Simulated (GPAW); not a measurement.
# Li K-edge XANES of LiMoO2 (C2/m), part 3 of 3

What does one-electron theory with a core hole give for the Li K edge of LiMoO2 (C2/m)?

GPAW 26.7.0; X-ray absorption from dipole matrix elements to empty bands, plane-wave PAW LDA.

So far. Step 7 (Spectrum with XCH, Li atom 8): Main maxima below 24 eV (height): 1.7 eV (1.60), 3.9 eV (3.81) and 7.8 eV (1.71).  Step 7 (Spectrum with XCH, Li atom 8): The total-energy difference is 58.20 eV. With the free-atom term of -3.34 eV for this edge, the photon energy is 54.86 eV.

## 9. Spectrum with XCH, Li atom 7

A smaller cell brings the holes closer; here they are 3.1 Å apart.

Changed against the first core-hole run: supercell atoms from 32 to 8; the field's mesh follows (3×3×3 to 5×4×5).

Contents of xas.py:

```python
import numpy as np
from ase import Atoms
from ase.parallel import parprint, paropen
from gpaw import GPAW, PW, FermiDirac, Mixer, MixerDif, setup_paths
from gpaw.test import gen
setup_paths.insert(0, '.')
gen('Li', name='fch1s', xcname='LDA', corehole=(1, 0, 1), write_xml=True)
from gpaw.mpi import world
world.barrier()

atoms = Atoms('Mo2O4Li2',
    cell=[[0, 3.111094, 0],
     [-0.775951, 0, 4.935877],
     [5.260868, -1.555547, 0]],
    scaled_positions=[[0.753023, 0.216542, 0.506046],
     [0.246977, 0.783458, 0.493954],
     [0.859403, 0.629079, 0.718806],
     [0.140597, 0.370921, 0.281194],
     [0.613829, 0.858595, 0.227658],
     [0.386171, 0.141405, 0.772342],
     [0, 0, 0],
     [0.5, 0.5, 0]],
    pbc=True)
atoms.calc = calc = GPAW(legacy_gpaw=True, mode=PW(500), xc='LDA', setups={6: 'fch1s'},
    kpts={'size': (5, 4, 5), 'gamma': True}, occupations=FermiDirac(0.1),
    charge=-1, mixer=Mixer(0.1, 5, 50), maxiter=150,
    convergence={'density': 0.0001}, txt='scf.txt')
energy = atoms.get_potential_energy() + calc.get_reference_energy()
ef = calc.get_fermi_level()
out = dict(energy=energy, fermi=ef, forces=atoms.get_forces().tolist())
parprint(f'all-electron energy {energy:.4f} eV, Fermi level {ef:.4f} eV')
ev = np.array([[calc.get_eigenvalues(k, s) for k in range(len(calc.get_ibz_k_points()))] for s in range(calc.get_number_of_spins())])
out['homo'], out['lumo'], out['counts'] = ev[ev < ef].max(), ev[ev > ef].min(), sorted(set((ev < ef).sum((0, 2)).tolist()))
out['filled'] = (ev[:, 0] < ef).sum(1).tolist()

from ase.units import Ha
from gpaw.xas import dipole_matrix_elements
nb = int(calc.get_number_of_electrons() / 2) + 61
top, nb = nb, nb + 8 + nb // 12
nscf = calc.fixed_density(kpts={'size': (7, 4, 7), 'gamma': True}, nbands=nb,
    convergence={'bands': top, 'eigenstates': 1e-5}, maxiter=60, txt='nscf.txt')
cell = atoms.cell.array
ops = [cell.T @ U.T @ np.linalg.inv(cell.T) for U in nscf.wfs.kd.symmetry.op_scc]
E = np.arange(-6, 34, 0.1)
fwhm = np.interp(E, [4, 25], [0.9, 3.5])
Y, X, zero, highest = 0, 0, 1e9, 1e9
for spin in range(nscf.get_number_of_spins()):
    wfs = nscf.wfs
    A = dipole_matrix_elements(wfs.setups[6])
    eps = np.zeros((wfs.kd.nibzkpts, nb))
    d = np.zeros((3, A.shape[1], wfs.kd.nibzkpts, nb), complex)
    for kpt in wfs.kpt_u:
        if kpt.s == spin and 6 in kpt.P_ani:
            eps[kpt.k] = kpt.eps_n * Ha
            d[:, :, kpt.k] = (kpt.weight * wfs.nspins / 2) ** 0.5 * np.inner(A, kpt.P_ani[6])
    world.sum(eps)
    world.sum(d)
    T = np.einsum('amkn,bmkn->abkn', d, d.conj()).real
    T = sum(np.einsum('ai,ijkn,bj->abkn', R, T, R) for R in ops) / len(ops)
    empty = eps > ef
    zero, highest = min(zero, eps[empty].min()), min(highest, eps[:, top - 1].min())
    lines = [(eps, T, empty)] if spin == 0 else lines + [(eps, T, empty)]
for eps, T, empty in lines:
    f = np.einsum('aakn->akn', T).reshape(3, -1)
    x = eps.ravel() - zero
    w = np.interp(x, E, fwhm) / 2.35482
    g = np.exp(-0.5 * ((E[:, None] - x) / w) ** 2) / (w * (2 * np.pi) ** 0.5)
    Y = Y + (f * empty.ravel()) @ g.T
    X = X + (f * ~empty.ravel()) @ g.T
out.update(E=E.round(2).tolist(), xas=Y.tolist(), xes=X.tolist(), zero=zero, valid=highest - zero, nk=len(eps), nb=nb)
for i in range(0, len(E), 10):
    parprint(f'{E[i]:7.2f}', *(f'{v:10.3e}' for v in Y[:, i]))
import json
with paropen('out.json', 'w') as f:
    json.dump(out, f)
```

The run is started by

```console
$ OMP_NUM_THREADS=1 mpirun -n 4 gpaw python xas.py
```

Wall time 2.9 min (4 MPI ranks of Arm Neoverse N1, shared host); peak memory 0.36 GiB.

These settings depart from the first run's and aren't meant as converged.

Against the first run the r.m.s. difference is 18 %. The highest intensity below 16 eV goes from 4.4 eV (3.77) to 4.6 eV (3.92).

```csv
E (eV),first run,this run
-2.0,0.00,0.00
-0.5,0.00,0.03
1.0,0.57,1.08
2.5,0.89,0.79
4.0,3.09,3.13
5.5,2.73,2.97
7.0,1.83,1.59
8.5,1.35,0.80
10.0,0.75,0.70
11.5,0.48,0.43
13.0,0.32,0.34
14.5,0.27,0.28
16.0,0.27,0.31
17.5,0.34,0.37
19.0,0.43,0.48
20.5,0.51,0.54
22.0,0.57,0.53
23.5,0.52,0.47
25.0,0.44,0.42
26.5,0.40,0.40
28.0,0.38,0.38
29.5,0.37,0.36
31.0,0.37,0.35
```

## 10. With and without the hole

Both curves are counted from their own zero, so only the shift of weight within the empty states shows.

```csv
E (eV),no hole,XCH
-2.0,0.00,0.00
-1.0,0.00,0.00
0.0,0.01,0.05
1.0,0.06,0.57
2.0,0.27,1.54
3.0,0.22,0.55
4.0,0.11,3.09
5.0,0.33,3.17
6.0,0.57,2.26
7.0,0.78,1.83
8.0,0.94,1.55
9.0,1.37,1.14
10.0,2.31,0.75
11.0,2.83,0.55
12.0,2.69,0.42
13.0,2.26,0.32
14.0,1.62,0.27
15.0,1.02,0.27
16.0,0.69,0.27
17.0,0.54,0.31
18.0,0.51,0.37
19.0,0.51,0.43
20.0,0.54,0.48
21.0,0.58,0.54
22.0,0.64,0.57
23.0,0.69,0.55
24.0,0.69,0.49
25.0,0.65,0.44
26.0,0.60,0.41
27.0,0.57,0.39
28.0,0.53,0.38
29.0,0.50,0.38
30.0,0.46,0.37
31.0,0.43,0.37
32.0,0.39,0.38
```

With each curve scaled to its own mean, the area from −2 to 6 eV with the hole is 10.2 against 1.3, and the centre of weight from −1 to 20 eV moves by -4.4 eV: the hole pulls the absorber's empty states down.

## 11. Site by site

```csv
atom,surroundings,onset shift (eV),energy of the highest intensity below 16 eV
7,"4 O at 2.15 Å and 2 O at 2.18 Å (octahedral, site symmetry 2/m)",+0.00,4.4
8,"2 O at 1.99 Å and 4 O at 2.31 Å (distorted octahedral, site symmetry 2/m)",+0.05,3.9
```

On one energy scale, from the first site's zero:

```csv
E (eV),atom 7,atom 8
-2.0,0.00,0.00
-1.0,0.00,0.00
0.0,0.05,0.05
1.0,0.57,0.77
2.0,1.54,1.53
3.0,0.55,1.02
4.0,3.09,3.79
5.0,3.17,1.74
6.0,2.26,1.59
7.0,1.83,1.57
8.0,1.55,1.70
9.0,1.14,1.33
10.0,0.75,1.20
11.0,0.55,0.86
12.0,0.42,0.49
13.0,0.32,0.32
14.0,0.27,0.27
15.0,0.27,0.26
16.0,0.27,0.26
17.0,0.31,0.30
18.0,0.37,0.33
19.0,0.43,0.37
20.0,0.48,0.41
21.0,0.54,0.45
22.0,0.57,0.50
23.0,0.55,0.55
24.0,0.49,0.60
25.0,0.44,0.62
26.0,0.41,0.59
27.0,0.39,0.54
28.0,0.38,0.47
29.0,0.38,0.43
30.0,0.37,0.39
31.0,0.37,0.36
32.0,0.38,0.33
```

## 12. Outcome

* absorber and edge: Li K, atom 7 of the ground-state input (counted from 1)
* surroundings: 4 O at 2.15 Å and 2 O at 2.18 Å (octahedral, site symmetry 2/m)
* highest intensity below 16 eV: 4.4 eV above the zero, height 3.77
* photon energy of the zero, with the added terms: 54.8 eV (raw 58.1 eV; LDA puts this hole about 1 eV below PBE, itself good to a few eV)

The Li K edge of atom 7, with 4 O at 2.15 Å and 2 O at 2.18 Å (octahedral, site symmetry 2/m), has its highest intensity of the first 16 eV at 4.4 eV above the zero, near 59 eV in photon energy (LDA puts this hole about 1 eV below PBE, itself good to a few eV), 3.8 times the mean level of the first 20 eV (Gaussian full width 0.9 eV up to 4 eV, rising linearly to 3.5 eV at 25 eV). The Li K spectra of the 2 sites differ in shape by up to 26 % r.m.s. after the best shift, and their zeros spread over 0.05 eV. With each curve scaled to its own mean, the area from −2 to 6 eV with the hole is 10.2 against 1.3, and the centre of weight from −1 to 20 eV moves by -4.4 eV: the hole pulls the absorber's empty states down. A cell with holes 3.1 Å apart changes the curve by 18 % r.m.s. (17 % after the best shift). At the Li K edge of atom 7 polarisation matters most near 4.3 eV, where the curves differ by 1.8 on this scale. 1 further run of this session is left out of this account as redundant. The unit cell's mesh shows no gap over 0.35 eV. That is right for a metallic compound; for a small-gap or correlated insulator it would be the fault of the functional or of the assumed magnetic order, and the hole would be screened too well. The mesh is coarse (0.33 Å⁻¹ between points), so small maxima may be mesh ripples. The structure is a computed Materials Project entry and may be a hypothetical form.

[Logs are printed without paths, hosts, clocks, repeated set-up lines and the standing remarks that a program may print on its own settings, such as how far it seeks lower states.]

[Hosts, paths, dates, database ids (printed as entryN), source tags and the programs' standing remarks are cut or masked in the printed files.]

[Lists of maxima count a maximum above −3 eV only where it reaches 4 % of the highest in the window and stands out from its surroundings by 2 % of it (1.5 % where it reaches 55 %); shoulders and weaker maxima are passed over, and of the rest the first, up to two pre-edge ones and the few strongest are named.]
